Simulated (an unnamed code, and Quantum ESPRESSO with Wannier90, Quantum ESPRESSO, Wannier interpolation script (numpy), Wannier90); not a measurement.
# FeNi: Hall conductivities by two programs

Aim: run one cell of FeNi through two programs and see how far the Hall conductivities agree.

Method: PBE, plane waves, spinors with spin–orbit coupling; Wannier interpolation, in the unnamed code, and Quantum ESPRESSO with Wannier90.

### 1. Starting point

Symmetry: P4/mmm, No. 123, tetragonal system. The conventional cell has a = 2.533 Å, b = 2.533 Å, c = 3.582 Å, α = 90.00°, β = 90.00°, γ = 90.00°. Nearest to Fe lie 8 Ni at 2.53 Å and 4 Fe at 2.53 Å. Nearest to Ni lie 8 Fe at 2.53 Å and 4 Ni at 2.53 Å. Farther neighbours are not listed.

As a file:

```cif
data_structure
_symmetry_space_group_name_H-M 'P 1'
_symmetry_Int_Tables_number 1
_cell_length_a 2.5330
_cell_length_b 2.5330
_cell_length_c 3.5820
_cell_angle_alpha 90.000
_cell_angle_beta 90.000
_cell_angle_gamma 90.000
_cell_volume 22.98
loop_
_atom_site_label
_atom_site_type_symbol
_atom_site_fract_x
_atom_site_fract_y
_atom_site_fract_z
_atom_site_occupancy
Fe1 Fe 0.00000 0.00000 0.00000 1
Ni2 Ni 0.50000 0.50000 0.50000 1
```

The cell is taken from the Crystallography Open Database. 

### 2. SCF on spinors, the unnamed code

Without spin–orbit coupling the anomalous Hall conductivity of a collinear magnet vanishes, so the run uses two-component states. It also sets the energy scale for the windows of the Wannier step. With the coupling on, the direction of the moments lowers the symmetry and decides which components may be finite. A path through the zone is solved too, as a test for the model.

Starting order: parallel moments, majority spin along (0.00, 0.00, 1.00).

The input, input.yaml:

```yaml
crystal:
  lattice:
    - [2.533, 0.0, 0.0]
    - [0.0, 2.533, 0.0]
    - [0.0, 0.0, 3.582]
  atoms:
    - { symbol: Fe, position: [0.0, 0.0, 0.0], spin: 2.8, spin_axis: [0.0, 0.0, 1.0] }
    - { symbol: Ni, position: [0.5, 0.5, 0.5], spin: 0.8, spin_axis: [0.0, 0.0, 1.0] }
kpoints:
  mp_grid: { grid: [8, 8, 6] }
  band_path:
    path:
      - [0.0, 0.0, 0.0]
      - [0.0, 0.5, 0.0]
      - [0.5, 0.5, 0.0]
      - [0.0, 0.0, 0.0]
      - [0.0, 0.0, 0.5]
      - [0.0, 0.5, 0.5]
    npoints: 15
scf:
  occupations: { method: fermi_dirac, width: 0.05 }
  n_extra_bands: 20
  max_iter: 120
hamiltonian:
  xc: pbe
  pseudopotentials: { kind: nc_fr }
magnetization:
  noncollinear: true
  spin_orbit: true
basis:
  ecutwfc: 1070.0
output:
  write_bands: true
  eigenvalues: true
checkpoint:
  write: ck
```

Command:

```
dft run input.yaml --threads 4 --pin off --max-ram 8192MiB --backend cpu --events-out ev --progress --plain --runs-dir out
```

Numbers of over 12 decimals in the logs are rounded to 6 here.

The log of the run:

```text
Warning: basis.ecutwfc = 1070 eV is below the records' recommended 1333.357926 eV, and the density's cutoff is lower with it unless basis.ecutrho_ratio is high enough to keep the records' density cutoff: compare with a run at a higher cutoff
scf.n_extra_bands = 20 over 34 filled bands (N_el = 34.0): the run solves 54 bands
Engine: dft, x86_64-unknown-linux-gnu
Pseudopotentials: kind: nc_fr
[...]
k-point 0: bands = [... 30 lower, 17.2703, 17.4056, 17.4850, 17.6672, 18.5150, 19.7913, 19.8681, 20.2617, ... 16 higher]
  k-point 1: bands = [... 30 lower, 17.2266, 17.2298, 17.3139, 17.6772, 18.1749, 18.8254, 19.4533, 19.6146, ... 16 higher]
  k-point 2: bands = [... 30 lower, 16.8660, 17.0107, 17.0436, 17.1582, 17.1654, 17.6991, 18.6746, 19.2287, ... 16 higher]
  k-point 59: bands = [... 30 lower, 17.2803, 17.3474, 17.6887, 18.4590, 19.3883, 20.5331, 25.4970, 25.5480, ... 16 higher]
[key lines of the parts left out:]
SCF converged after 15 iterations
Magnetization: |M| = 3.3966 μB,  M = (-0.0000, -0.0000, +3.3966) μB
Free energy (F): -7975.456747 eV
Fermi energy:    18.004454 eV
```

Wall time 18 s (4 threads of Intel Xeon 6975P-C (Granite Rapids), shared host); peak memory 0.75 GiB.

Numbers from this step:

```yaml
fermi_energy: 18.00 eV
magnetization: 3.397 μB
```

The run ends ferromagnetic, in the typed pattern.

The cutoff lies under the one recommended for these potentials, to save time; total energies need not be converged at it.

### 3. Overlaps and projections

The dense sums are done on a tight-binding model made from this coarse mesh. The frozen window covers the Fermi energy, where the model has to be best; the outer window reaches high to give the trial orbitals states to project on.

Trial orbitals: Fe 4s, Fe 4p, Fe 3d, Ni 4s, Ni 4p and Ni 3d (36 spinor functions). The windows are counted from the Fermi energy of the run before: outer to 48.0 eV above it, frozen to 3.0 eV.

input.yaml, the sections that differ from step 2:

```yaml
kpoints:
  mp_grid: { grid: [8, 8, 6] }
checkpoint:
  read: ck
  post_process_only: true
output:
  wannier:
    kmesh: [5, 5, 4]
    projections:
      - { species: Fe, l: s, shell: 4 }
      - { species: Fe, l: p, shell: 4 }
      - { species: Fe, l: d, shell: 3 }
      - { species: Ni, l: s, shell: 4 }
      - { species: Ni, l: p, shell: 4 }
      - { species: Ni, l: d, shell: 3 }
    seedname: w
    disentanglement:
      window: [9.1, 66.0]
      frozen_window: [9.1, 21.0]
      conv_tol: 1.0e-07
      mix: 1.0
    minimise: true
    conv_tol: 1.0e-05
    max_iter: 1500
    write_tb: true
    ahc: { kmesh: [20, 20, 16], sigma_tolerance_s_per_cm: 10.0 }
# crystal, scf, hamiltonian, magnetization, basis: as in step 2
```

The log of the run:

```text
[...]
Fe: the file doesn't list 4p, so it is added from the neutral free atom
Ni: the file doesn't list 4p, so it is added from the neutral free atom
[...]
Crystal: 2 atoms, lattice volume = 22.982 Å³
Basis set: ecut = 1070 eV, 1875 PW (Γ)
Bands: 54, of which v1, the nominal top of the filled ones, is band 34 counted from 1 (33 counted from 0)
Symmetry: 8 space group operations + 8 with time reversal
[...]
WARN: <dir> 318 periodic images of 298 elements of H(R) lie 4.88e-4 to 1.95e-3 Å beyond their element's nearest image, near the 9.77e-4 Å window within which an element is shared among its images; whether they share it moves the interpolated H(k) by 1.6e-2 eV (Frobenius norm, root mean square over the Brillouin zone); at the model's own mesh points H(k) does not change
[key lines of the parts left out:]
Magnetization: |M| = 3.3966 μB,  M = (-0.0000, +0.0000, +3.3966) μB
Free energy (F): -7975.456747 eV
Fermi energy:    18.004454 eV
```

The job ended after 62 s (4 threads; peak memory 1.2 GiB; 3.9 min of CPU time).

Numbers from this step:

- gauge-invariant spread: 19.83 Å²
- total spread: 25.31 Å²
- line searches of the spread: 68
- subspace iterations: 53
- mean miss of frozen states between mesh points: 0.006576 eV

The run warns that some states missed the solver's threshold; the test on the path below shows whether that reached the model.

### 4. Interpolation on dense meshes

Now the model is summed over the zone. Several meshes show the convergence; the finer ones use the symmetry of the state to skip equivalent points.

A script picks the subspace from the projections, lowers the spread by a short descent, and takes spin and orbital operators from the orthonormalised projections. Pairs of states closer than 0.02 eV are damped in the spin and orbital sums (the key broadening serves the optics alone). Meshes are rounded to multiples of the Wannier mesh, and the results are averaged over the point group, which imposes its zeros and equalities. The tops of the windows are set anew from the energies on the Wannier mesh. Vectors are given as (σ_yz, σ_zx, σ_xy). The axis is that of the majority spin, which the programs print as a positive magnetization (up less down electrons); the magnetic moment of electrons points against their spin, so papers that count along it give the other sign.

The input, berry.in:

```
seed = w
model = projections
fermi_energy = 18.00445
temperature = 300
threads = 4
electrons = 18
moments = -0.000 -0.000 2.657  -0.000 0.000 0.724
meshes = 30 30 24  65 65 52  95 95 76
reduce_mesh = true
outer_window = 9.1 64.36
frozen_window = 9.1 21.00
subspace_iterations = 15
spread_steps = 150
start = atomic
broadening = 0.2
plane = -0.5 -0.0 -0.5  1 0 0  0 0 1
plane_points = 61
node_window = 0.2
node_mesh = 14
tight_binding_limit = true
bands_file = bands.tsv
path = 0 0 0  0 0.5 0  0.5 0.5 0  0 0 0  0 0 0.5  0 0.5 0.5
check_window = 1.5
```

Command:

```
python berry.py berry.in
```

The log of the run:

```text
Wannier interpolation of Berry-phase quantities

 bands 88, functions 36, k-points 100 (5 5 4), neighbours 6
 states in the outer window: 58 to 71; frozen: 20 to 24
 subspace: Omega_I = 20.0271 A^2 after 15 iterations; least singular value of the projections 7.46e-02; spread descent 30 steps; share on the trial orbitals 0.9902
 total spread 32.5940 A^2
   n      centre (A)                     spread (A^2)
   1    0.0000    0.0000    0.0000     1.3694
   2    0.0000    0.0000    0.0000     1.3966
   3    0.0000    0.0000    0.0000     1.5560
   4    0.0000    0.0000    0.0000     1.5925
   5    0.0000    0.0000    0.0000     1.5449
   6    0.0000    0.0000    0.0000     1.5904
[...]
sums are averaged over 16 operations of the point group (8 with time reversal)
 Fermi level of the model for 18 electrons at 300 K: 18.0678 eV (+63 meV from the typed one)

 bands on the path within 1.5 eV of the Fermi level: miss against the run's own, r.m.s. 14.3 meV, largest 107 meV (1459 levels)
 model ready after 14 s

 anomalous Hall conductivity at the Fermi level (S/cm)
   mesh            T = 0: yz          zx          xy    |  T: yz          zx          xy       seconds   points summed
   30   30   24          0.0         0.0        89.8  |         0.0         0.0       -97.2      14.7     21600
   65   65   52          0.0         0.0       -90.6  |         0.0         0.0      -143.5      14.7     19600
   95   95   76          0.0         0.0      -147.9  |         0.0         0.0      -147.4      36.6     55000
 mesh 30 30 24: spin Hall z:xy x:yz y:zx     122.0     217.7     198.7; orbital    1450.7    2220.3    1777.2; Nernst   0.000   0.000  -0.150
 mesh 65 65 52: spin Hall z:xy x:yz y:zx     115.1     284.4     169.2; orbital    1435.1    2232.3    1787.6; Nernst   0.000   0.000  -0.260
 mesh 95 95 76: spin Hall z:xy x:yz y:zx     116.1     269.6     174.5; orbital    1439.3    2226.7    1787.1; Nernst   0.000   0.000  -0.226
 without the off-diagonal position elements, mesh 65 65 52, at T:         0.0         0.0      -137.8
 largest part removed by the averaging on the shifted mesh 30 30 24 (noise of model and mesh): ahc 3, shc 71, ohc 58

 at the Fermi level, T = 300 K: states below 18.000, density of states 1.316 /eV a cell
 anomalous Nernst conductivity yz zx xy (A/(m K)):     0.000     0.000    -0.226
 plasma energies xx yy zz (eV):    6.562    6.562    6.194
 spin moment of the model (muB):    0.000    0.000    3.376
 orbital moment about the atoms (muB):   0.0000   0.0000   0.1037
 spin Hall conductivity ((hbar/e) S/cm); rows current, columns field
   x         0.0        0.0        0.0
             0.0        0.0      269.6
             0.0     -174.5        0.0
   y         0.0        0.0     -269.6
             0.0        0.0        0.0
           174.5        0.0        0.0
   z         0.0      116.1        0.0
          -116.1        0.0        0.0
             0.0        0.0        0.0
 orbital (atom-centred) Hall conductivity ((hbar/e) S/cm); rows current, columns field
   x         0.0        0.0        0.0
             0.0        0.0     2226.7
             0.0    -1787.1        0.0
   y         0.0        0.0    -2226.7
             0.0        0.0        0.0
          1787.1        0.0        0.0
   z         0.0     1439.3        0.0
         -1439.3        0.0        0.0
             0.0        0.0        0.0
[...]
curvature map on 61 x 61 points: largest |Omega| x y z (A^2)        1.5        0.0      207.7

 touching points of neighbouring bands within 0.2 eV: 6 found (5 s; the search isn't exhaustive)
    k (fractional)              lower band  E-EF (eV)  Chern number
  -0.4962   0.1501   0.0000       17       0.070 line or unresolved
   0.1501  -0.4962   0.0000       17       0.070 line or unresolved
  -0.1500  -0.4977   0.0000       17       0.070 line or unresolved
  -0.4977  -0.1500   0.0000       17       0.070 line or unresolved
   0.1374  -0.4331   0.0000       17      -0.081 line or unresolved
  -0.4331   0.1374   0.0000       17      -0.081 line or unresolved

 done after 98 s
```

Wall time 99 s (4 threads); peak memory 0.43 GiB.

Counting electrons on the dense mesh moves the Fermi energy by +63 meV from the typed one; the mesh and smearing of the self-consistent run and the miss of the model all enter. All sums of the script use the moved value.

The model follows the run's bands within 1.5 eV of the Fermi energy to 14 meV r.m.s. and 107 meV at worst, inside the 50 and 400 meV that were set as limits.

On the meshes from coarse to fine the Hall conductivity along the spin axis at 300 K reads -97, -144 and -147 S/cm. The last step changes it by about 3 %.

On the meshes from coarse to fine the spin Hall component z:xy at 300 K reads 122, 115 and 116 (hbar/e) S/cm. The last step changes it by under 1 %, so at the Fermi energy the sum has settled for this model.

T = 300 K, mesh [95, 95, 76]. The anomalous Hall conductivity, xy by shift of the Fermi energy, zero at the neutral filling:

| shift of the Fermi energy (eV) | anomalous Hall conductivity, xy (S/cm) |
| --- | --- |
| -1.50 | -22 |
| -1.40 | 632 |
| -1.35 | 599 |
| -1.25 | 181 |
| -1.20 | -381 |
| -1.10 | -2419 |
| -1.00 | -3051 |
| -0.95 | -2737 |
| -0.85 | -2337 |
| -0.75 | -1034 |
| -0.70 | -754 |
| -0.60 | -747 |
| -0.55 | -779 |
| -0.45 | -748 |
| -0.35 | -489 |
| -0.30 | -385 |
| -0.20 | -274 |
| -0.10 | -202 |
| -0.05 | -168 |
| 0.00 | -147 |
| 0.05 | -134 |
| 0.10 | -114 |
| 0.20 | -78.8 |
| 0.30 | -55.8 |
| 0.35 | -14.8 |
| 0.45 | 131 |
| 0.55 | 311 |
| 0.60 | 360 |
| 0.70 | 512 |
| 0.75 | 557 |
| 0.85 | 315 |
| 0.95 | 2.6 |
| 1.00 | -170 |
| 1.10 | 228 |
| 1.20 | 483 |
| 1.25 | 324 |
| 1.35 | -198 |
| 1.40 | -324 |
| 1.50 | -3.6 |

T = 300 K, mesh [95, 95, 76]. Table of spin Hall conductivity, z:xy by shift of the Fermi energy, zero at the neutral filling:

| shift of the Fermi energy (eV) | spin Hall conductivity, z:xy ((hbar/e) S/cm) |
| --- | --- |
| -1.50 | -328 |
| -1.40 | 96.1 |
| -1.35 | 292 |
| -1.25 | 427 |
| -1.20 | 582 |
| -1.10 | 1060 |
| -1.00 | 828 |
| -0.95 | 584 |
| -0.85 | 577 |
| -0.75 | 560 |
| -0.70 | 468 |
| -0.60 | 295 |
| -0.55 | 225 |
| -0.45 | 184 |
| -0.35 | 182 |
| -0.30 | 169 |
| -0.20 | 142 |
| -0.10 | 128 |
| -0.05 | 122 |
| 0.00 | 116 |
| 0.05 | 110 |
| 0.10 | 105 |
| 0.20 | 92.5 |
| 0.30 | 81.3 |
| 0.35 | 79.7 |
| 0.45 | 105 |
| 0.55 | 198 |
| 0.60 | 239 |
| 0.70 | 350 |
| 0.75 | 382 |
| 0.85 | 276 |
| 0.95 | 42.6 |
| 1.00 | -38.4 |
| 1.10 | 141 |
| 1.20 | 266 |
| 1.25 | 194 |
| 1.35 | -21.1 |
| 1.40 | -71.5 |
| 1.50 | 30 |

### 5. Self-consistent run, Quantum ESPRESSO

The second program starts from the same cell and the same pattern of moments (typed as fractions of the valence charge, somewhat larger).

Starting order: parallel moments, majority spin along (0.00, 0.00, 1.00).

The input, scf.in:

```
&control
  calculation = 'scf', prefix = 'w', outdir = './tmp', pseudo_dir = './pseudo'
/
&system
  ibrav = 0, nat = 2, ntyp = 2
  ecutwfc = 83
  occupations = 'smearing', smearing = 'fd', degauss = 0.003675
  nbnd = 55
  noncolin = .true., lspinorb = .true.
  starting_magnetization(1) = 0.262, angle1(1) = 0.0000, angle2(1) = 0.0000
  starting_magnetization(2) = 0.067, angle1(2) = 0.0000, angle2(2) = 0.0000
/
&electrons
  conv_thr = 1e-09, mixing_beta = 0.4, mixing_mode = 'plain', electron_maxstep = 100
/
CELL_PARAMETERS angstrom
 2.53300000 0.00000000 0.00000000
 0.00000000 2.53300000 0.00000000
 0.00000000 0.00000000 3.58200000
ATOMIC_SPECIES
 Fe 1.0 Fe.upf
 Ni 1.0 Ni.upf
ATOMIC_POSITIONS crystal
 Fe 0.00000000 0.00000000 0.00000000
 Ni 0.50000000 0.50000000 0.50000000
K_POINTS automatic
 8 8 6 0 0 0
```

Command:

```
OMP_NUM_THREADS=1 mpirun -n 4 pw.x -nk 4 -in scf.in > scf.out
```

The log of the run:

```text
[excerpt: banner, timings and solver notes left out]
Program PWSCF v.7.5 starts
     bravais-lattice index     =            0
     lattice parameter (alat)  =       4.7867  a.u.
     unit-cell volume          =     155.0931 (a.u.)^3
     number of atoms/cell      =            2
     number of atomic types    =            2
     number of electrons       =        34.00
     number of Kohn-Sham states=           55
[...]
Called by *egterg:
     Called by h_psi:
     General routines
     Parallel routines
=------------------------------------------------------------------------------=
   JOB DONE.
=------------------------------------------------------------------------------=
=------------------------------------------------------------------------------=
   JOB DONE.
=------------------------------------------------------------------------------=
[key lines of the parts left out:]
total magnetization       =     0.00     0.00     3.40 Bohr mag/cell
!    total energy              =    -586.19191205 Ry
the Fermi energy is    18.0052 ev
convergence has been achieved in  13 iterations
```

Hardware: 4 MPI ranks.

This step gave:

| Quantity | Value |
| --- | --- |
| Fermi energy | 18.01 eV |
| magnetization | 0, 0, 3.4 μB |
| absolute magnetization | 3.71 μB |

The run ends ferromagnetic, in the typed pattern.

### 6. States on the Wannier mesh

This interface needs every point of a uniform mesh, without symmetry, and many empty states for the outer window.

The input, nscf.in:

```
&control
  calculation = 'nscf', prefix = 'w', outdir = './tmp', pseudo_dir = './pseudo', verbosity = 'low'
/
&system
  ibrav = 0, nat = 2, ntyp = 2
  ecutwfc = 83
  occupations = 'smearing', smearing = 'fd', degauss = 0.003675
  nbnd = 90
  noncolin = .true., lspinorb = .true.
  starting_magnetization(1) = 0.262, angle1(1) = 0.0000, angle2(1) = 0.0000
  starting_magnetization(2) = 0.067, angle1(2) = 0.0000, angle2(2) = 0.0000
  nosym = .true., noinv = .true.
/
&electrons
  conv_thr = 1e-09, mixing_beta = 0.4, mixing_mode = 'plain', electron_maxstep = 100, diago_full_acc = .true.
/
CELL_PARAMETERS angstrom
 2.53300000 0.00000000 0.00000000
 0.00000000 2.53300000 0.00000000
 0.00000000 0.00000000 3.58200000
ATOMIC_SPECIES
 Fe 1.0 Fe.upf
 Ni 1.0 Ni.upf
ATOMIC_POSITIONS crystal
 Fe 0.00000000 0.00000000 0.00000000
 Ni 0.50000000 0.50000000 0.50000000
K_POINTS crystal
100
 0.0000000000 0.0000000000 0.0000000000 0.01000000
 0.0000000000 0.0000000000 0.2500000000 0.01000000
 0.0000000000 0.0000000000 0.5000000000 0.01000000
 ... (the rest of the uniform mesh)
```

Command:

```
OMP_NUM_THREADS=1 mpirun -n 4 pw.x -nk 4 -in nscf.in > nscf.out
```

The log of the run:

```text
[excerpt: banner, timings and solver notes left out]
[banner, memory and clock lines left out]
     bravais-lattice index     =            0
     lattice parameter (alat)  =       4.7867  a.u.
     unit-cell volume          =     155.0931 (a.u.)^3
     number of atoms/cell      =            2
     number of atomic types    =            2
     number of electrons       =        34.00
     number of Kohn-Sham states=           90
     kinetic-energy cutoff     =      83.0000  Ry
     charge density cutoff     =     332.0000  Ry
[...]
new r_m :   0.4125 (alat units)  1.9744 (a.u.) for type    2
     The potential is recalculated from file :
     ./tmp/w.save/charge-density
     Starting wfcs are   40 randomized atomic wfcs +   50 random wfcs
     Band Structure Calculation
     End of band structure calculation
     Number of k-points >= 100: set verbosity='high' to print the bands.
     the Fermi energy is    18.0842 ev
     (compare with:    18.0052 eV, computed in scf)
     XML data file, pseudopotentials, collected wavefunctions
```

### 7. Overlaps, projections and spin matrices

Overlaps between neighbouring points give spreads and the position operator; the spin matrices serve the spin current.

The input, pw2wan.in:

```
&inputpp
  outdir = './tmp', prefix = 'w', seedname = 'w'
  write_mmn = .true., write_amn = .true., write_spn = .true., spn_formatted = .true.
/
```

Command:

```
OMP_NUM_THREADS=1 mpirun -n 4 pw2wannier90.x -in pw2wan.in > pw2wannier90.out
```

The log of the run:

```text
[excerpt: banner, timings and solver notes left out]
[banner, memory and clock lines left out]
     Reading nscf_save data
     ./tmp/w.save/
     IMPORTANT: XC functional enforced from input :
     Exchange-correlation= PBE
                           (   1   4   3   4   0   0   0)
     Any further DFT definition will be discarded
     Please, verify this is what you really want
     Reading collected, re-writing distributed wavefunctions
      Spin CASE ( non-collinear )
  Wannier mode is: standalone
  -----------------
  *** Reading nnkp
  -----------------
[...]
0.000000    0.000000    0.000000  1  1  1    1.000000
[... cut ...]
  *** Compute  A projections
  Number of local k points =      100
  AMN calculated
  ---------------
  *** Compute  M
  ---------------
  Number of local k points =      100
  MMN calculated
  ------------------
  *** Compute  Spin
  ------------------
  Number of local k points =      100
  SPIN calculated
  *** Orbital terms are not computed
  *** SHC terms are not computed
  ----------------
  *** Write bands
  ----------------
  *** Plot info is not printed
  *** Parity info is not printed
  ------------
  *** Stop pp
  ------------
     Internal routines:
     Internal routines:
```

(Continued in part 2 of 2.)

[Logs and program files are shortened in this print: banners, set-up blocks, solver, clock and traceback lines can be left out without a mark of their own.]

[Logs are printed without paths, hosts, clocks, repeated set-up lines and the standing remarks that a program may print on its own settings, such as how far it seeks lower states.]

[Hosts, paths, dates, database ids (printed as entryN), source tags and the programs' standing remarks are cut or masked in the printed files.]

[Where a cell is said to come from a database of computed structures, the database is the Materials Project.]

[Lattice constants of own cells that a recipe calls measured were typed without a cited source.]
